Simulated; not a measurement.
# MnNiBi2O6: parallel and opposed starts, part 2 of 2

Wanted: the moments of MnNiBi2O6 and the energy of each order that was tried.

Plane-wave spin-polarised DFT; first run at PBEsol with U = 4 eV on Mn d and U = 6 eV on Ni d; each input names its own settings.

So far, largest site moment (μB): step 2 (run 1 (ferro ++++)) 2.91; step 3 (start 2: ferri +++−) 2.82.

### 4. Order 3, typed as antiferro +−+−

Level of this step: PBEsol with U = 4 eV on Mn d and U = 6 eV on Ni d; plane-wave spin-polarised DFT, collinear, default PAW files, self-consistent single point.

The density is converged from the given moments; the state reached depends on that start.

The shells start from the occupation matrices of the lowest run so far, in the hope that the orders share one orbital state.

input.yaml

```yaml
crystal:
  lattice:
    - [4.807024, -2.754427, 0.0]
    - [4.807024, 2.754427, 0.0]
    - [-3.002412, 0.0, 9.19226]
  atoms:
    - { symbol: Mn, position: [0.749581, 0.746334, 0.250856], spin: 4.5 }
    - { symbol: Mn, position: [0.253666, 0.250419, 0.749144], spin: -4.5 }
    - { symbol: Ni, position: [0.993905, 0.006095, 0.0], spin: 2.0 }
    - { symbol: Ni, position: [0.514328, 0.485672, 0.5], spin: -2.0 }
    - { symbol: Bi, position: [0.83908, 0.890983, 0.625717] }
    - { symbol: Bi, position: [0.109017, 0.16092, 0.374283] }
    - { symbol: Bi, position: [0.670697, 0.595168, 0.876618] }
    - { symbol: Bi, position: [0.404832, 0.329303, 0.123382] }
    - { symbol: O, position: [0.854979, 0.960774, 0.169219] }
    - { symbol: O, position: [0.039226, 0.145021, 0.830781] }
    - { symbol: O, position: [0.641811, 0.531616, 0.329688] }
    - { symbol: O, position: [0.468384, 0.358189, 0.670312] }
    - { symbol: O, position: [0.121981, 0.558897, 0.369509] }
    - { symbol: O, position: [0.441103, 0.878019, 0.630491] }
    - { symbol: O, position: [0.939301, 0.373601, 0.590685] }
    - { symbol: O, position: [0.626399, 0.060699, 0.409315] }
    - { symbol: O, position: [0.868102, 0.430893, 0.093599] }
    - { symbol: O, position: [0.569107, 0.131898, 0.906401] }
    - { symbol: O, position: [0.060742, 0.623239, 0.865932] }
    - { symbol: O, position: [0.376761, 0.939258, 0.134068] }
magnetization:
  spin_polarized: true
kpoints:
  mp_grid: { grid: [8, 8, 4] }
hamiltonian:
  xc: pbesol
  hubbard:
    occupation_matrices:
      a0_more:
        matrix:
          - [0.945, 0.0684, 0.0823, 0.0711, -0.0098]
          - [0.0684, 0.8571, -0.0257, -0.1628, -0.0388]
          - [0.0823, -0.0257, 0.6892, 0.0128, 0.1206]
          - [0.0711, -0.1628, 0.0128, 0.7975, -0.0642]
          - [-0.0098, -0.0388, 0.1206, -0.0642, 0.9308]
      a0_less:
        matrix:
          - [0.1325, -0.0352, -0.034, -0.0288, 0.0072]
          - [-0.0352, 0.1851, 0.0156, 0.0832, 0.0137]
          - [-0.034, 0.0156, 0.2603, 0.0002, -0.0645]
          - [-0.0288, 0.0832, 0.0002, 0.2026, 0.0294]
          - [0.0072, 0.0137, -0.0645, 0.0294, 0.139]
      a1_more:
        matrix:
          - [0.945, 0.0684, -0.0823, 0.0711, 0.0098]
          - [0.0684, 0.8571, 0.0257, -0.1628, 0.0388]
          - [-0.0823, 0.0257, 0.6892, -0.0128, 0.1206]
          - [0.0711, -0.1628, -0.0128, 0.7975, 0.0642]
          - [0.0098, 0.0388, 0.1206, 0.0642, 0.9308]
      a1_less:
        matrix:
          - [0.1325, -0.0352, 0.034, -0.0288, -0.0072]
          - [-0.0352, 0.1851, -0.0156, 0.0832, -0.0137]
          - [0.034, -0.0156, 0.2603, -0.0002, -0.0645]
          - [-0.0288, 0.0832, -0.0002, 0.2026, -0.0294]
          - [-0.0072, -0.0137, -0.0645, -0.0294, 0.139]
      a2_more:
        matrix:
          - [0.9953, -0.004, 0.0, -0.0014, 0.0]
          - [-0.004, 0.9878, 0.0, -0.0015, 0.0]
          - [0.0, 0.0, 0.9927, 0.0, 0.0056]
          - [-0.0014, -0.0015, 0.0, 0.9972, 0.0]
          - [0.0, 0.0, 0.0056, 0.0, 0.9894]
      a2_less:
        matrix:
          - [0.9345, -0.1994, 0.0, -0.0887, 0.0]
          - [-0.1994, 0.3438, 0.0, -0.2878, 0.0]
          - [0.0, 0.0, 0.5892, 0.0, 0.418]
          - [-0.0887, -0.2878, 0.0, 0.8679, 0.0]
          - [0.0, 0.0, 0.418, 0.0, 0.5649]
      a3_more:
        matrix:
          - [0.9945, -0.0053, 0.0, -0.0013, 0.0]
          - [-0.0053, 0.9873, 0.0, -0.0016, 0.0]
          - [0.0, 0.0, 0.9933, 0.0, 0.0052]
          - [-0.0013, -0.0016, 0.0, 0.9975, 0.0]
          - [0.0, 0.0, 0.0052, 0.0, 0.9895]
      a3_less:
        matrix:
          - [0.9151, -0.2269, 0.0, -0.0954, 0.0]
          - [-0.2269, 0.3554, 0.0, -0.2681, 0.0]
          - [0.0, 0.0, 0.6126, 0.0, 0.4197]
          - [-0.0954, -0.2681, 0.0, 0.8828, 0.0]
          - [0.0, 0.0, 0.4197, 0.0, 0.535]
    sites:
      - { site: 0, l: d, u_eff: 4.0, starting_ns: [{ spin: up, occupation_matrix: a0_more }, { spin: down, occupation_matrix: a0_less }] }
      - { site: 1, l: d, u_eff: 4.0, starting_ns: [{ spin: up, occupation_matrix: a1_less }, { spin: down, occupation_matrix: a1_more }] }
      - { site: 2, l: d, u_eff: 6.0, starting_ns: [{ spin: up, occupation_matrix: a2_more }, { spin: down, occupation_matrix: a2_less }] }
      - { site: 3, l: d, u_eff: 6.0, starting_ns: [{ spin: up, occupation_matrix: a3_less }, { spin: down, occupation_matrix: a3_more }] }
    projectors: ortho-atomic
scf:
  occupations: { method: fermi_dirac, width: 0.05 }
  lower_state_search: "off"
checkpoint:
  write: ground.run
  compress: false
  write_wavefunctions: false
  write_every: 100000
```

Started as:

```sh
dft run input.yaml --threads 16 --pin off --max-ram 30720MiB --backend cpu --events-out ev --progress --plain --runs-dir out
```

Numbers of over 12 decimals in the logs are rounded to 6 here.

Output:

```text
[...]
Crystal: 20 atoms, lattice volume = 243.422 Å³
Basis set: ecut = 420 eV, 4753 PW (Γ)
Bands: 127, of which v1, the nominal top of the filled ones, is band 99 counted from 1 (98 counted from 0)
Symmetry: 1 space group operations
[...]
k-points: 132 of 256 (time reversal used)
[...]
Starting moments: Σ|m| = 13 μB on 4 of 20 sites
[...]
Free energy (F): -75032.450907 eV
[...]
Internal energy: -75032.450904 eV  (E = F + TS)
E sigma→0 (E₀):  -75032.450905 eV
Entropy (-TS):   -0.000004 eV (-0.000 meV/atom)
Fermi energy:    11.486551 eV
[...]
--- Specified on-site occupations, and those of the state reported ---
  electrons in the specified blocks: 26.8039 specified, 26.8206 found
[...]
Occupation matrices written to <dir>
[key lines of the parts left out:]
SCF converged after 21 iterations
Magnetization: 0.0000 μB (99.0000 up, 99.0000 down)
```

The job ended after 2.2 min (16 threads of Arm Neoverse V2, shared host; peak memory 7.4 GiB).

Site moment by atom:

```
atom  site moment (μB)
 Mn1              2.82
 Mn2             -2.82
 Ni3              1.67
 Ni4             -1.67
 Bi5              0.00
 Bi6              0.00
 Bi7              0.00
 Bi8              0.00
  O9             -0.02
 O10              0.05
 O11             -0.05
 O12              0.02
 O13             -0.05
 O14              0.04
 O15              0.03
 O16             -0.07
 O17             -0.03
 O18              0.06
 O19              0.06
 O20             -0.04
```

The run ends antiferromagnetic, with moments up to 2.82 μB, 8.45 meV an atom above the first run in free energy.

### 5. Start 4: ferri ++−+

The density is converged from the given moments; the state reached depends on that start.

The shells start from the occupation matrices of the lowest run so far, in the hope that the orders share one orbital state.

Edit input.yaml of step 4 so:

```diff
@@ -7,5 +7,5 @@
     - { symbol: Mn, position: [0.749581, 0.746334, 0.250856], spin: 4.5 }
-    - { symbol: Mn, position: [0.253666, 0.250419, 0.749144], spin: -4.5 }
-    - { symbol: Ni, position: [0.993905, 0.006095, 0.0], spin: 2.0 }
-    - { symbol: Ni, position: [0.514328, 0.485672, 0.5], spin: -2.0 }
+    - { symbol: Mn, position: [0.253666, 0.250419, 0.749144], spin: 4.5 }
+    - { symbol: Ni, position: [0.993905, 0.006095, 0.0], spin: -2.0 }
+    - { symbol: Ni, position: [0.514328, 0.485672, 0.5], spin: 2.0 }
     - { symbol: Bi, position: [0.83908, 0.890983, 0.625717] }
@@ -92,5 +92,5 @@
       - { site: 0, l: d, u_eff: 4.0, starting_ns: [{ spin: up, occupation_matrix: a0_more }, { spin: down, occupation_matrix: a0_less }] }
-      - { site: 1, l: d, u_eff: 4.0, starting_ns: [{ spin: up, occupation_matrix: a1_less }, { spin: down, occupation_matrix: a1_more }] }
-      - { site: 2, l: d, u_eff: 6.0, starting_ns: [{ spin: up, occupation_matrix: a2_more }, { spin: down, occupation_matrix: a2_less }] }
-      - { site: 3, l: d, u_eff: 6.0, starting_ns: [{ spin: up, occupation_matrix: a3_less }, { spin: down, occupation_matrix: a3_more }] }
+      - { site: 1, l: d, u_eff: 4.0, starting_ns: [{ spin: up, occupation_matrix: a1_more }, { spin: down, occupation_matrix: a1_less }] }
+      - { site: 2, l: d, u_eff: 6.0, starting_ns: [{ spin: up, occupation_matrix: a2_less }, { spin: down, occupation_matrix: a2_more }] }
+      - { site: 3, l: d, u_eff: 6.0, starting_ns: [{ spin: up, occupation_matrix: a3_more }, { spin: down, occupation_matrix: a3_less }] }
     projectors: ortho-atomic
```

Output:

```text
[...]
Crystal: 20 atoms, lattice volume = 243.422 Å³
Basis set: ecut = 420 eV, 4753 PW (Γ)
Bands: 127, of which v1, the nominal top of the filled ones, is band 99 counted from 1 (98 counted from 0)
Symmetry: 2 space group operations
[...]
k-points: 78 of 256 (time reversal used)
[...]
Starting moments: Σ|m| = 13 μB on 4 of 20 sites
[...]
Free energy (F): -75032.451472 eV
[...]
Internal energy: -75032.451446 eV  (E = F + TS)
E sigma→0 (E₀):  -75032.451459 eV
Entropy (-TS):   -0.000026 eV (-0.001 meV/atom)
Fermi energy:    11.424151 eV
[...]
--- Specified on-site occupations, and those of the state reported ---
  electrons in the specified blocks: 26.8039 specified, 26.8192 found
[...]
Occupation matrices written to <dir>
[key lines of the parts left out:]
SCF converged after 21 iterations
Magnetization: 6.0000 μB (102.0000 up, 96.0000 down)
```

It took 73 s on 16 threads; peak memory 5.2 GiB; 19 min of CPU time.

The run ends ferrimagnetic, with moments up to 2.82 μB, 8.42 meV an atom above the first run in free energy.

### 6. Run 5 (ferri ++−−)

The shells start from the occupation matrices of the lowest run so far, in the hope that the orders share one orbital state.

Edit input.yaml of step 5 so:

```diff
@@ -9,3 +9,3 @@
     - { symbol: Ni, position: [0.993905, 0.006095, 0.0], spin: -2.0 }
-    - { symbol: Ni, position: [0.514328, 0.485672, 0.5], spin: 2.0 }
+    - { symbol: Ni, position: [0.514328, 0.485672, 0.5], spin: -2.0 }
     - { symbol: Bi, position: [0.83908, 0.890983, 0.625717] }
@@ -94,3 +94,3 @@
       - { site: 2, l: d, u_eff: 6.0, starting_ns: [{ spin: up, occupation_matrix: a2_less }, { spin: down, occupation_matrix: a2_more }] }
-      - { site: 3, l: d, u_eff: 6.0, starting_ns: [{ spin: up, occupation_matrix: a3_more }, { spin: down, occupation_matrix: a3_less }] }
+      - { site: 3, l: d, u_eff: 6.0, starting_ns: [{ spin: up, occupation_matrix: a3_less }, { spin: down, occupation_matrix: a3_more }] }
     projectors: ortho-atomic
```

Output:

```text
[...]
Crystal: 20 atoms, lattice volume = 243.422 Å³
Basis set: ecut = 420 eV, 4753 PW (Γ)
Bands: 127, of which v1, the nominal top of the filled ones, is band 99 counted from 1 (98 counted from 0)
Symmetry: 2 space group operations
[...]
k-points: 78 of 256 (time reversal used)
[...]
Starting moments: Σ|m| = 13 μB on 4 of 20 sites
[...]
Free energy (F): -75032.257921 eV
[...]
Internal energy: -75032.257901 eV  (E = F + TS)
E sigma→0 (E₀):  -75032.257911 eV
Entropy (-TS):   -0.000020 eV (-0.001 meV/atom)
Fermi energy:    11.445536 eV
[...]
--- Specified on-site occupations, and those of the state reported ---
  electrons in the specified blocks: 26.8039 specified, 26.8229 found
[...]
Occupation matrices written to <dir>
[key lines of the parts left out:]
SCF converged after 20 iterations
Magnetization: 2.0000 μB (100.0000 up, 98.0000 down)
```

Wall time 71 s (16 threads); peak memory 5.2 GiB; 19 min of CPU time.

The run ends ferrimagnetic, with moments up to 2.73 μB, 18.1 meV an atom above the first run in free energy.

### 7. Energies of the orders

Lowest of the starts tried; no proof of the ground state. Ranking, by row:

```
   typed order        final state  order kept  energy over the lowest (meV an atom)  energy (meV a magnetic atom)  largest moment (μB)  net moment (μB a cell)  atoms
    ferro ++++      ferromagnetic         yes                                     0                             0                2.912                      10     20
    ferri ++-+      ferrimagnetic         yes                                 8.423                         42.12                2.824                       6     20
antiferro +-+-  antiferromagnetic         yes                                 8.451                         42.26                2.819                       0     20
    ferri +++-      ferrimagnetic         yes                                 8.493                         42.46                2.822                       6     20
    ferri ++--      ferrimagnetic         yes                                  18.1                          90.5                2.726                       2     20
```

### 8. Do the couplings give these energies?

Couplings from a run on the lowest state (constrained moments), the nearest shells, then any above a tenth of the largest J:

```
 pair  distance (Å)  mean J (meV)  range within the shell (meV)
Mn–Ni          3.88          5.96                             0
Mn–Ni          3.91          6.60                             0
Mn–Ni          3.92          7.66                             0
Mn–Ni          3.93          5.56                             0
Mn–Ni          3.97          9.64                             0
Mn–Ni          4.00          10.5                             0
Mn–Mn          5.51         0.206                             0
Ni–Ni          5.51        -0.121                          0.20
```

With E = −Σ J e·e over ordered pairs, summed pair by pair out to 11.69 Å, the orders cost (meV a magnetic atom):

```
   typed order  self-consistent  from the couplings
    ferro ++++              0.0                 0.0
    ferri ++-+             42.1                41.8
antiferro +-+-             42.3                43.4
    ferri +++-             42.5                42.2
    ferri ++--             90.5                91.6
```

### 9. Results

| Item | Value |
| --- | --- |
| lowest state found | ferromagnetic (typed ferro ++++) |
| largest site moment in that state | 2.91 μB |
| net moment a cell in that state | 10 μB |
| next state | ferrimagnetic, 42.1 meV a magnetic atom higher |

**Reading.** Of the runs that finished, the ferromagnetic state from the start «ferro ++++» lies lowest, with moments up to 2.91 μB, 42 meV a magnetic atom below the next, a ferrimagnetic state. The couplings rank the orders otherwise than the self-consistent runs; why was not tested.

**Limits.** Only 5 distinct end states were reached, which is no proof of the ground state: further patterns and wavevectors are not in the ranking. The cell is a computed entry of a database, at its computed volume; whether it is the phase that this substance takes at low temperature was not checked, so the results belong to this structure alone.

[Logs and program files are shortened in this print: banners, set-up blocks, solver, clock and traceback lines can be left out without a mark of their own.]

[Logs are printed without paths, hosts, clocks, repeated set-up lines and the standing remarks that a program may print on its own settings, such as how far it seeks lower states.]

[Hosts, paths, dates, database ids (printed as entryN), source tags and the programs' standing remarks are cut or masked in the printed files.]

[Where a cell is said to come from a database of computed structures, the database is the Materials Project.]
